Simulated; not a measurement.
## Collinear magnetic orders of Cs2MnCl4

Wanted: the moments of Cs2MnCl4 and the energy of each order that was tried.

Calculated with an electronic-structure code; PBEsol with U = 3.2 eV on Mn d; plane-wave spin-polarised DFT, collinear, default PAW files, self-consistent single point.

## Step 1: Set-up

The structure is tetragonal, space group I4/mmm (No. 139). Conventional cell: a = 5.140 Å, b = 5.140 Å, c = 16.991 Å, α = 90.00°, β = 90.00°, γ = 90.00°. Nearest to Cs lie 9 Cl at 3.54 to 3.64 Å. Nearest to Mn lie 6 Cl at 2.52 to 2.57 Å. Nearest to Cl lie 1 Mn at 2.52 Å and 5 Cs at 3.54 to 3.64 Å. Nearest to Cl lie 2 Mn at 2.57 Å and 4 Cs at 3.54 Å. Farther neighbours and most contacts between anions are not listed.

## Step 2: Run 1 (ferro +)

A self-consistent run from these starting moments shows which magnetic state they lead to.

All moments start parallel, the simplest order.

Input file input.yaml:

```yaml
crystal:
  lattice:
    - [-2.570092195, 2.570092195, 8.49526363]
    - [2.570092195, -2.570092195, 8.49526363]
    - [2.570092195, 2.570092195, -8.49526363]
  atoms:
    - { symbol: Cs, position: [0.35680237, 0.35680237, 0.0] }
    - { symbol: Cs, position: [0.64319763, 0.64319763, 0.0] }
    - { symbol: Mn, position: [0.0, 0.0, 0.0], spin: 4.5 }
    - { symbol: Cl, position: [0.14851581, 0.14851581, 0.0] }
    - { symbol: Cl, position: [0.85148419, 0.85148419, 0.0] }
    - { symbol: Cl, position: [0.5, 0.0, 0.5] }
    - { symbol: Cl, position: [0.0, 0.5, 0.5] }
magnetization:
  spin_polarized: true
kpoints:
  mp_grid: { grid: [6, 6, 6] }
hamiltonian:
  xc: pbesol
  hubbard:
    sites: [{ species: Mn, l: d, u_eff: 3.2 }]
    projectors: ortho-atomic
scf:
  occupations: { method: fermi_dirac, width: 0.1 }
checkpoint:
  write: ground.run
  compress: false
  write_wavefunctions: false
  write_every: 100000
output:
  write_density: true
  write_potential: true
  elf: true
  volumetric_format: npy
```

On the command line:

```console
$ dft run input.yaml --threads 4 --pin off --max-ram 8192MiB --backend cpu --events-out ev --progress --plain --runs-dir out
```

Numbers of over 12 decimals in the logs are rounded to 6 here.

The program printed:

```text
basis.fft_grid_basis auto: the FFT boxes are laid along the combinations [[1, -1, 0], [0, 1, 0], [1, 0, 1]] of the cell's own vectors, 7.269, 9.240 and 5.140 Å long. The dense box has 50×64×36 points. Along the cell's own vectors, as sized, it would have 64×64×64, 2.28 times as many. Of the 16 symmetry operations that the crystal satisfies within crystal.symmetry.tolerance (time reversal apart; of a slab, those that  [...]
Engine: dft, x86_64-unknown-linux-gnu
Pseudopotentials: kind: paw
Pseudopotential: Cs, paw, valence charge 9, recommended cutoff 420 eV (normal), Cs.paw
Pseudopotential: Mn, paw, valence charge 15, recommended cutoff 420 eV (normal), Mn.paw
Pseudopotential: Cl, paw, valence charge 7, recommended cutoff 420 eV (normal), Cl.paw
Functional definition: PBEsol
  exchange = pbesol_x
  correlation = pbesol_c
Crystal: 7 atoms, lattice volume = 224.458 Å³
Basis set: ecut = 420 eV, 4413 PW (Γ), FFT grids on a1−a2, a2, a1+a3
Bands: 40, of which v1, the nominal top of the filled ones, is band 31 counted from 1 (30 counted from 0)
Symmetry: 16 space group operations
Space group: I4/mmm (ITA 139), of the structure as read, at distance tolerance 6.1e-5 Å
Magnetic group: BNS 139.531 (UNI 1191), of the structure as read, at distance tolerance 6.1e-5 Å
k-points: 30 of 216
Non-local potential: Cs, projectors of the file, l = 0: 3, l = 1: 2, l = 2: 2, l = 3: 2
Non-local potential: Mn, projectors of the file, l = 0: 3, l = 1: 2, l = 2: 3, l = 3: 1
Non-local potential: Cl, projectors of the file, l = 0: 2, l = 1: 2, l = 2: 2
PAW form: soft (Blöchl's): semilocal exchange-correlation on the pseudo side does not see the compensation charge
PAW frozen core: Cs, regenerated for the run's functional, and the local potential with it (the file was generated under x = pbe(κ = 0.804, μ = 0.219515), c = pbe(β = 0.066725))
PAW frozen core: Mn, regenerated for the run's functional, and the local potential with it (the file was generated under x = pbe(κ = 0.804, μ = 0.219515), c = pbe(β = 0.066725))
PAW frozen core: Cl, regenerated for the run's functional, and the local potential with it (the file was generated under x = pbe(κ = 0.804, μ = 0.219515), c = pbe(β = 0.066725))
PAW one-centre angular grid: Cs, 194 points (default); XC on 64 Gauss nodes
PAW one-centre angular grid: Mn, 590 points (default); XC on 64 Gauss nodes
PAW one-centre angular grid: Cl, 110 points (default); XC on 64 Gauss nodes
Initial density: superposition of atomic densities (chi_scale 0.1, normalization cell, long waves kept (reshape's long-wave potential 0.12 eV rms))
Starting moments: Σ|m| = 4.5 μB on 1 of 7 sites
Initial wavefunctions: pseudopotential atomic-orbital guess
Functional: x = pbesol(κ = 0.804, μ = 0.123457), c = pbesol(β = 0.046)
SCF iter   1: F=—  HF=-19298.228651 eV  |F-HF|=—  |Δ(HF+E_count)|=         —  Δρ=4.63e-2 (↑4.11e-2 ↓4.63e-2)  dr2=2.05e1  dr2_m=5.71e-2  M=4.850 μB ∫|m|=4.850 μB  β_m=1.00  ethr=3.10e-3  ⟨swp⟩=9.2  Hψ=11197  notcnv=0
preconditioner: auto → Kerker (q_TF=auto, 2.196 Å⁻¹)  [metal: Δε(μ)=0.112 eV  Ē_g=9.808 eV  σ=0.100 eV  W_gap=0.27  n_scr=32 (ndim 8)  ℏωp=17.3 eV  f_vac=0.029  D(μ)=1.55/eV (n_scr^D=2)]
spin=Collinear: Kerker preconditioning applied to the charge; magnetization (m = ρ↑ − ρ↓) channel mixes plain (no charge-response kernel on spin).
SCF iter   2: F=—  HF=-19295.447369 eV  |F-HF|=—  |Δ(HF+E_count)|=    2.78e0  Δρ=2.54e-2 (↑2.54e-2 ↓1.57e-2)  dr2=3.19e0  dr2_m=5.99e-1  M=5.000 μB ∫|m|=5.007 μB  β_m=1.00  ethr=3.10e-3  ⟨swp⟩=3.5  Hψ=5449  notcnv=0  defer=135
preconditioner: auto → Resta (q_TF=auto, 2.196 Å⁻¹)  ε∞=3.8  [insulator: Δε(μ)=1.967 eV  Ē_g=10.332 eV  σ=0.100 eV  W_gap=1.00  n_scr=32 (ndim 8)  ℏωp=17.3 eV  f_vac=0.039  D(μ)=0.00/eV (n_scr^D=0)  ε∞_Penn≈3.8]
spin=Collinear: Resta preconditioning applied to the charge; magnetization (m = ρ↑ − ρ↓) channel mixes plain (no charge-response kernel on spin).
SCF iter   3: F=—  HF=-19294.585407 eV  |F-HF|=—  |Δ(HF+E_count)|=   8.62e-1  Δρ=7.46e-3 (↑7.46e-3 ↓5.94e-3)  dr2=1.13e0  dr2_m=7.50e-3  M=5.000 μB ∫|m|=5.011 μB  β_m=1.00  ethr=3.10e-3  ⟨swp⟩=3.5  Hψ=4250  notcnv=0  defer=120
SCF iter   4: F=—  HF=-19294.258112 eV  |F-HF|=—  |Δ(HF+E_count)|=   3.27e-1  Δρ=3.49e-3 (↑3.17e-3 ↓3.49e-3)  dr2=1.44e-1  dr2_m=7.68e-4  M=5.000 μB ∫|m|=5.010 μB  β_m=1.00  ethr=1.85e-3  ⟨swp⟩=3.8  Hψ=5114  notcnv=0  defer=105
SCF iter   5: F=—  HF=-19294.281837 eV  |F-HF|=—  |Δ(HF+E_count)|=   2.37e-2  Δρ=1.30e-3 (↑1.26e-3 ↓1.30e-3)  dr2=1.47e-2  dr2_m=4.12e-5  M=5.000 μB ∫|m|=5.011 μB  β_m=0.30  ethr=2.36e-4  ⟨swp⟩=2.8  Hψ=4643  notcnv=0  defer=117
Mixer restart at iter 5: flushing history
spin-set hold released at iteration 5 (site moments contracting): the magnetisation degrees of freedom join the quasi-Newton model from the next iteration; the mixer history was flushed
SCF iter   6: F=—  HF=-19294.305243 eV  |F-HF|=—  |Δ(HF+E_count)|=   2.34e-2  Δρ=9.69e-4 (↑9.22e-4 ↓9.69e-4)  dr2=7.95e-3  dr2_m=2.43e-5  M=5.000 μB ∫|m|=5.011 μB  β_m=0.65  ethr=2.40e-5  ⟨swp⟩=1.7  Hψ=2738  notcnv=0  defer=116
SCF iter   7: F=—  HF=-19294.331521 eV  |F-HF|=—  |Δ(HF+E_count)|=   2.63e-2  Δρ=2.87e-4 (↑2.87e-4 ↓1.53e-4)  dr2=3.72e-4  dr2_m=3.24e-5  M=5.000 μB ∫|m|=5.011 μB  β_m=0.73  ethr=1.30e-5  ⟨swp⟩=2.0  Hψ=4411  notcnv=0  defer=116
SCF iter   8: F=—  HF=-19294.332025 eV  |F-HF|=—  |Δ(HF+E_count)|=   5.05e-4  Δρ=9.32e-5 (↑9.32e-5 ↓7.54e-5)  dr2=8.87e-5  dr2_m=8.64e-7  M=5.000 μB ∫|m|=5.011 μB  β_m=0.78  ethr=6.10e-7  ⟨swp⟩=2.0  Hψ=3988  notcnv=0  defer=116
SCF iter   9: F=—  HF=-19294.332233 eV  |F-HF|=—  |Δ(HF+E_count)|=   2.08e-4  Δρ=4.50e-5 (↑4.50e-5 ↓3.48e-5)  dr2=2.04e-5  dr2_m=1.52e-7  M=5.000 μB ∫|m|=5.011 μB  β_m=0.79  ethr=1.45e-7  ⟨swp⟩=2.0  Hψ=4155  notcnv=0  defer=116
SCF iter  10: F=—  HF=-19294.332284 eV  |F-HF|=—  |Δ(HF+E_count)|=   5.05e-5  Δρ=2.36e-5 (↑2.36e-5 ↓1.09e-5)  dr2=3.09e-6  dr2_m=1.73e-7  M=5.000 μB ∫|m|=5.011 μB  β_m=0.90  ethr=3.35e-8  ⟨swp⟩=2.0  Hψ=4054  notcnv=0  defer=116
SCF iter  11: F=—  HF=-19294.332293 eV  |F-HF|=—  |Δ(HF+E_count)|=   9.01e-6  Δρ=3.70e-6 (↑3.70e-6 ↓3.70e-6)  dr2=3.07e-7  dr2_m=2.03e-10  M=5.000 μB ∫|m|=5.011 μB  β_m=0.95  ethr=5.07e-9  ⟨swp⟩=2.0  Hψ=3577  notcnv=0  defer=116
iter 12 met the thresholds in force, and the SCF goes on: an eigenvalue changes by 0.69 meV, over its tolerance of 0.50 meV (output.eigenvalues, Limitations)
SCF iter  12: F=-19294.332294 eV  HF=-19294.332294 eV  |F-HF|=2.71e-8  |Δ(HF+E_count)|=   9.26e-7  Δρ=2.50e-6 (↑2.50e-6 ↓1.40e-6)  dr2=3.15e-8  dr2_m=1.26e-9  M=5.000 μB ∫|m|=5.011 μB  β_m=0.97  ethr=1.64e-10  ⟨swp⟩=13.2  Hψ=11096  notcnv=0
SCF iter  13: F=-19294.332294 eV  HF=-19294.332294 eV  |F-HF|=5.60e-10  |Δ(HF+E_count)|=   4.31e-8  Δρ=2.93e-7 (↑2.93e-7 ↓2.84e-7)  dr2=1.05e-9  dr2_m=3.29e-12  M=5.000 μB ∫|m|=5.011 μB  ethr=5.16e-11  ⟨swp⟩=1.2  Hψ=6859  notcnv=0
SCF 1 converged in 13 iterations: F = -19294.332294 eV  dr2 = 1.05e-9
  greatest PAW one-centre occupation: 1.004 electrons in one spin orbital (limit 2), on the Mn atom at site 2 (counted from 0), in its partial waves of l = 1
SCF converged after 13 iterations
an eigenvalue changed by more than its tolerance at an iteration that met the thresholds in force, so the SCF went on 1 time: the last check found none over its tolerance
Magnetization: 5.0000 μB (33.0000 up, 28.0000 down)
Absolute magnetization: 5.0111 μB (∫|ρ↑−ρ↓|, with the PAW one-centre terms)
Spin contamination: 0.0088 ħ² per cell (⟨S²⟩ above its minimum at these occupations)
Per-site moments (μB) at R_I (Å): [(0.00116669, 1.459796), (0.00116669, 1.459796), (4.462223, 1.040887), (0.021936, 1.040887), (0.021936, 1.040887), (0.041618, 1.060163), (0.041618, 1.060163)]
Free energy (F): -19294.332294 eV
Harris-Foulkes:  -19294.332294 eV  (|F-HF|=5.60e-10)
Internal energy: -19294.332294 eV  (E = F + TS)
E sigma→0 (E₀):  -19294.332294 eV
Entropy (-TS):   -0.000000 eV (-0.000 meV/atom)
Fermi energy:    5.170853 eV
--- Per-component energies (eV) ---
  E_band       = -569.339144
  E_kinetic    = 1225.944254
  E_local      = -5453.671438  (includes V_loc(G=0)·N_el)
  E_nonlocal   = 433.537036
  E_hartree    = 2226.645352
  E_xc         = -879.482251
  E_vxc        = -879.277135  (∫ρ·V_xc dr)
  E_hubbard    = 0.437883  (on-site DFT+U / exact-exchange correction)
  E_vhub       = -7.536974  (the Hubbard potential's part of the band-sum identity)
  E_paw        = -13812.309327  (= ΣΔE_a)
  E_vpaw       = -341.625572  (= ΣTr[D̂ρ^β])
  E_aug_tail   = 0.000358  (compensation charges beyond the density's cutoff)
  E_ewald      = -3036.205859
  E_core_change = 0.771699  (= ΣΔE_core)
  E_smearing   = -0.000000  (= −TS)
  E_closure    = -0.000000  (closes the sum)
  Σ components = -19294.332294   (vs F -19294.332294, Δ=0.00e0)
--- Band table (eV; the first three rows and the last of 60) ---
  k-point 0 ↑: bands = [... 27 lower, 1.8189, 2.0702, 2.1024, 2.1024, 2.1488, 2.1488, 6.7555, 8.1436, ... 5 higher]
  k-point 1 ↑: bands = [... 27 lower, 1.8064, 1.8312, 2.1300, 2.2264, 2.3051, 2.5115, 7.4138, 8.6071, ... 5 higher]
  k-point 2 ↑: bands = [... 27 lower, 1.8014, 2.0242, 2.1853, 2.2450, 3.0049, 3.0403, 8.5866, 8.9284, ... 5 higher]
  k-point 29 ↓: bands = [... 27 lower, 2.2030, 6.8338, 7.1178, 7.1280, 7.1968, 7.1968, 8.2422, 8.2620, ... 5 higher]
Occupation matrices written to <dir>
```

Wall time 14 s (4 threads of Intel Xeon Platinum 8375C at 2.90GHz (Ice Lake), shared host); peak memory 1 GiB.

Site moment by atom:

```
atom  site moment (μB)
 Cs1              0.00
 Cs2              0.00
 Mn3              4.46
 Cl4              0.02
 Cl5              0.02
 Cl6              0.04
 Cl7              0.04
```

The run ends ferromagnetic, with moments up to 4.46 μB.

Spin density in the ac plane of the conventional cell at fractional y = 0.000, with atoms of Cs and Mn and Cl within 0.2 Å of it.

Ten even steps from '0' (0.0 e/Å³) to '9' (5.1 e/Å³), each cell a mean:
```
62000000000014
00000000000000
00000000000000
00000000000000
00000000000000
00000000000000
00000000000000
00000000000000
00000000000000
00000000000000
00000000000000
00000000000000
00000000000000
00000000000000
00000000000000
00000000000000
00000000000000
00000000000000
00000000000000
00000000000000
00000000000000
00000000000000
00000000000000
93000000000017
```
Columns run along a (5.1 Å), rows up along c (17.0 Å), edges of the conventional cell, whose origin can differ from the input's. Atoms in or near the plane, at fractional coordinates: Cs at (0.00, 0.36), Cs at (0.00, 0.64), Mn at (0.00, 0.00), Cl at (0.00, 0.15), Cl at (0.00, 0.85), Cl at (0.50, 0.50), Cl at (0.50, 0.00).

Valence density in the ac plane of the conventional cell at fractional y = 0.000, with atoms of Cs and Mn and Cl within 0.2 Å of it. It is the smooth field of the valence electrons, not physical close to the nuclei.

Ten steps, logarithmic in the rise over the least value, from '0' (0 e/Å³) to '9' (16 e/Å³), each cell a mean:
```
96312444432258
22101122210112
44210000000234
35420000001354
44210000000234
11000000000001
21100000000011
44310000001234
24420000001343
43310000001234
11001233211011
00013444531000
00012444431000
22101122210112
44310000001244
24420000001343
43210000000233
11000000000001
11000000000011
44310000001244
35420000001344
43210000000134
32111233211123
97323444532269
```
Columns run along a (5.1 Å), rows up along c (17.0 Å), edges of the conventional cell, whose origin can differ from the input's. Atoms in or near the plane, at fractional coordinates: Cs at (0.00, 0.36), Cs at (0.00, 0.64), Mn at (0.00, 0.00), Cl at (0.00, 0.15), Cl at (0.00, 0.85), Cl at (0.50, 0.50), Cl at (0.50, 0.00).

ELF in the ac plane of the conventional cell at fractional y = 0.000, with atoms of Cs and Mn and Cl within 0.2 Å of it. It is the smooth field of the valence electrons, not physical close to the nuclei.

Ten even steps from '_' (0.00) to '@' (0.87), each cell a mean:
```
##++::::##@@%%%%@@%%==..--**
----::..::++##%%##==....----
%%@@%%++..__....____--##%%@@
++@@@@%%==________::##@@@@##
@@@@%%##--________::++%%@@@@
----::..____________..::----
++++==::____________..--==++
##@@@@##--________..**@@@@%%
..**@@@@==________..##@@%%::
%%@@%%++....::::..__--##@@%%
++==::..==##@@@@%%**::..--++
____..++@@@@##**@@@@##::____
______==%%@@%%%%@@@@**::____
##**--..--**%%%%##==..::++##
**%%@@**..__....____==%%@@##
..**@@@@==________::##@@%%--
%%@@@@**::________..++%%@@@@
----::..______________..::--
++++==::..__________::--==++
%%@@@@##==________::**%%@@@@
++@@@@%%--________::**@@@@##
%%%%##--....::::..__::++%%%%
--::....==##%%@@%%++::..::--
%%**::::%%@@##**@@@@++..==##
```
Columns run along a (5.1 Å), rows up along c (17.0 Å), edges of the conventional cell, whose origin can differ from the input's. Atoms in or near the plane, at fractional coordinates: Cs at (0.00, 0.36), Cs at (0.00, 0.64), Mn at (0.00, 0.00), Cl at (0.00, 0.15), Cl at (0.00, 0.85), Cl at (0.50, 0.50), Cl at (0.50, 0.00).

## Step 3: Order 2, typed as antiferro q=(0,0,1/2) +−

Wavevectors q are in fractions of the reciprocal vectors of the first cell as typed.

Now an order with opposed moments, at the same cutoff and smearing.

To compare like with like, the orbital state of the lowest run so far is carried over.

The cell is doubled to 14 atoms to hold this order.

Input file input.yaml:

```yaml
crystal:
  lattice:
    - [-2.570092195, 2.570092195, 8.49526363]
    - [2.570092195, -2.570092195, 8.49526363]
    - [5.14018439, 5.14018439, -16.99052726]
  atoms:
    - { symbol: Cs, position: [0.35680237, 0.35680237, 0.0] }
    - { symbol: Cs, position: [0.35680237, 0.35680237, 0.5] }
    - { symbol: Cs, position: [0.64319763, 0.64319763, 0.0] }
    - { symbol: Cs, position: [0.64319763, 0.64319763, 0.5] }
    - { symbol: Mn, position: [0.0, 0.0, 0.0], spin: 4.5 }
    - { symbol: Mn, position: [0.0, 0.0, 0.5], spin: -4.5 }
    - { symbol: Cl, position: [0.14851581, 0.14851581, 0.0] }
    - { symbol: Cl, position: [0.14851581, 0.14851581, 0.5] }
    - { symbol: Cl, position: [0.85148419, 0.85148419, 0.0] }
    - { symbol: Cl, position: [0.85148419, 0.85148419, 0.5] }
    - { symbol: Cl, position: [0.5, 0.0, 0.25] }
    - { symbol: Cl, position: [0.5, 0.0, 0.75] }
    - { symbol: Cl, position: [0.0, 0.5, 0.25] }
    - { symbol: Cl, position: [0.0, 0.5, 0.75] }
magnetization:
  spin_polarized: true
kpoints:
  mp_grid: { grid: [6, 6, 3] }
hamiltonian:
  xc: pbesol
  hubbard:
    occupation_matrices:
      a2_more:
        matrix:
          - [0.9935, 0.0, 0.0, 0.0, 0.0]
          - [0.0, 0.998, 0.0, 0.0, 0.0]
          - [0.0, 0.0, 0.998, 0.0, 0.0]
          - [0.0, 0.0, 0.0, 0.9932, 0.0]
          - [0.0, 0.0, 0.0, 0.0, 0.998]
      a2_less:
        matrix:
          - [0.1073, 0.0, 0.0, 0.0, 0.0]
          - [0.0, 0.0293, 0.0, 0.0, 0.0]
          - [0.0, 0.0, 0.0293, 0.0, 0.0]
          - [0.0, 0.0, 0.0, 0.0847, 0.0]
          - [0.0, 0.0, 0.0, 0.0, 0.0258]
    sites:
      - { site: 4, l: d, u_eff: 3.2, starting_ns: [{ spin: up, occupation_matrix: a2_more }, { spin: down, occupation_matrix: a2_less }] }
      - { site: 5, l: d, u_eff: 3.2, starting_ns: [{ spin: up, occupation_matrix: a2_less }, { spin: down, occupation_matrix: a2_more }] }
    projectors: ortho-atomic
scf:
  occupations: { method: fermi_dirac, width: 0.1 }
  lower_state_search: "off"
checkpoint:
  write: ground.run
  compress: false
  write_wavefunctions: false
  write_every: 100000
```

The program printed:

```text
[...]
Crystal: 14 atoms, lattice volume = 448.915 Å³
Basis set: ecut = 420 eV, 8777 PW (Γ), FFT grids on a1+a2+a3, a2, −a1+a2
Bands: 80, of which v1, the nominal top of the filled ones, is band 61 counted from 1 (60 counted from 0)
Symmetry: 8 space group operations
[...]
k-points: 26 of 108
[...]
Starting moments: Σ|m| = 9 μB on 2 of 14 sites
Starting magnetic order: antiferromagnet; a translation exchanges its spin sublattices: spin-degenerate at every k-point
[...]
SCF iter   1: F=—  HF=-38596.901664 eV  |F-HF|=—  |Δ(HF+E_count)|=         —  Δρ=4.52e-2 (↑4.52e-2 ↓4.52e-2)  dr2=4.35e1  dr2_m=1.42e-1  M=0.000 μB ∫|m|=8.425 μB  β_m=0.30  ethr=3.10e-3  ⟨swp⟩=7.5  Hψ=8751  notcnv=0  defer=117
[...]
SCF iter  12: F=-38588.713482 eV  HF=-38588.713482 eV  |F-HF|=1.02e-8  |Δ(HF+E_count)|=   1.87e-7  Δρ=7.30e-7 (↑7.30e-7 ↓7.30e-7)  dr2=9.03e-9  dr2_m=4.89e-11  M=0.000 μB ∫|m|=9.742 μB  ethr=8.20e-11  ⟨swp⟩=3.0  Hψ=4491  notcnv=0
SCF 1 converged in 12 iterations: F = -38588.713482 eV  dr2 = 9.03e-9
[...]
SCF converged after 12 iterations
Magnetization: 0.0000 μB (61.0000 up, 61.0000 down)
Absolute magnetization: 9.7442 μB (∫|ρ↑−ρ↓|, with the PAW one-centre terms)
[...]
Per-site moments (μB) at R_I (Å): [(0.000666534, 1.459796), (-0.000666534, 1.459796), (0.000666534, 1.459796), (-0.000666534, 1.459796), (4.430242, 1.040887), (-4.430242, 1.040887), (0.017255, 1.040887), (-0.017255, 1.040887), (0.017255, 1.040887), (-0.017255, 1.040887), (-3.510435298813088e-16, 1.060163), (3.00363208972254e-16, 1.060163), (1.2245473390790965e-16, 1.060163), (-1.1699942695043796e-16, 1.060163)]
Free energy (F): -38588.713482 eV
[...]
Internal energy: -38588.713482 eV  (E = F + TS)
E sigma→0 (E₀):  -38588.713482 eV
Fermi energy:    5.028393 eV
[...]
--- Specified on-site occupations, and those of the state reported ---
  electrons in the specified blocks: 10.5142 specified, 10.5467 found
  site 4 (l=d) ↓: largest change of an orbital's occupation 0.0126; electrons 0.2764 specified, 0.2941 found; spectral distance 0.0133
  site 5 (l=d) ↑: largest change of an orbital's occupation 0.0126; electrons 0.2764 specified, 0.2941 found; spectral distance 0.0133
[...]
Occupation matrices written to <dir>
```

Wall time 18 s (4 threads); peak memory 2.3 GiB.

Site moment by atom:

```
atom  site moment (μB)
 Cs1              0.00
 Cs2              0.00
 Cs3              0.00
 Cs4              0.00
 Mn5              4.43
 Mn6             -4.43
 Cl7              0.02
 Cl8             -0.02
 Cl9              0.02
Cl10             -0.02
Cl11              0.00
Cl12              0.00
Cl13              0.00
Cl14              0.00
```

The run ends antiferromagnetic, with moments up to 4.43 μB, 3.49 meV an atom below the first run in free energy.

(Continued in part 2 of 2.)

[Logs and program files are shortened in this print: banners, set-up blocks, solver, clock and traceback lines can be left out without a mark of their own.]

[Logs are printed without paths, hosts, clocks, repeated set-up lines and the standing remarks that a program may print on its own settings, such as how far it seeks lower states.]

[Hosts, paths, dates, database ids (printed as entryN), source tags and the programs' standing remarks are cut or masked in the printed files.]

[Where a cell is said to come from a database of computed structures, the database is the Materials Project.]
